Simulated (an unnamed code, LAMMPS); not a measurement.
# Gap against volume in glassy 63SiO2-14B2O3-11Na2O-11CaO (mol %) (111 atoms)

Density of this cell: 2.59 g/cm³. The cell holds 111 atoms: 22 Si, 10 B, 8 Na, 4 Ca and 67 O. Its edges and angles: a = 11.384 Å, b = 10.788 Å, c = 11.249 Å, α = 88.8°, β = 85.5°, γ = 84.8°. The starting structure: 111 atoms (22 Si, 10 B, 8 Na, 4 Ca, 67 O) placed at random at 2.33 g/cm³, melted at 3000 K for 20 ps at fixed volume with the Buckingham and Coulomb pair potential of Guillot and Sator (Geochim. Cosmochim. Acta 71, 1249 (2007)) with the boron terms of Wang et al. (J. Non-Cryst. Solids 498, 294 (2018)). Quenched from 3000 K to 300 K at 10 K/ps and fixed volume, held 10 ps at zero pressure.

Calculated with the unnamed code: Kohn-Sham DFT, PBEsol, PAW (set soft_2), plane waves; cutoff 420 eV, Γ point, gaussian smearing of 0.025 eV. The relaxed cell was scaled evenly and the atoms were relaxed at each volume. The gap is that between the highest filled and the lowest empty Kohn-Sham level on the run's k-points.

```
volume (Å³/atom)  gap (eV)
          11.120               4.346
          11.615               4.415
          11.985               4.345
          12.356               4.253
          12.727                   ?
          13.097               3.914
```

Task: Fit a straight line in ln V to the rows given and interpolate to the withheld row.

**Working.**

A volume deformation potential makes the spacing linear in u = ln(V/V0), with V0 = 12.356 Å³ the relaxed volume; v is the spacing.

| u = ln(V/V0) | v (eV) |
| --- | --- |
| -0.105360 | 4.3463 |
| -0.0618758 | 4.4149 |
| -0.0304593 | 4.3445 |
| 0 | 4.2533 |
| 0.0582693 | 3.9139 |

With n = 5: mean u = -0.0278852, mean v = 4.25458, Σ(u − ū)² = 0.015365, Σ(u − ū)(v − v̄) = -0.042174. Slope b = -0.042174 / 0.015365 = -2.7449; intercept a = v̄ − b ū = 4.1780.

At the withheld volume u = 0.02956, and v = a + b u.

Prediction at 12.727: 4.097 eV. The run gave 4.152 eV, so the fit is low by 0.055 eV (1.3 % of the value).

The rows follow a line only loosely (correlation 0.86 in size over all rows, under the 0.97 asked here), so the slope of -2.74 eV is a mean trend and no deformation potential. Among the rows given, the largest miss of the fit is at 11.120, by 0.12 eV (24 % of the range of the table).

Limits: The table spans 16 % in volume, wide for a linear law. Semilocal functionals tend to put gaps under measured ones. Only the Γ point is sampled. Atoms move by up to 1.4 Å in these relaxations, so the structure changes along the series. Defect or tail levels can set the spacing of a disordered cell.

Measured cost of this study's runs, whether or not they are used above (unnamed code, PBEsol, Na8Ca4Si22B10O67, 111 atoms, k-mesh 1×1×1, cutoff 420 eV), all on 4 threads of Intel Xeon Platinum 8559C (Emerald Rapids), shared host:

| run | runs | wall time |
| --- | --- | --- |
| SCF and DOS | 1 | 13 s |
| relaxation of atoms | 5 | 91 s to 5.8 min each |

[Logs are printed without paths, hosts, clocks, repeated set-up lines and the standing remarks that a program may print on its own settings, such as how far it seeks lower states.]

[Hosts, paths, dates, database ids (printed as entryN), source tags and the programs' standing remarks are cut or masked in the printed files.]
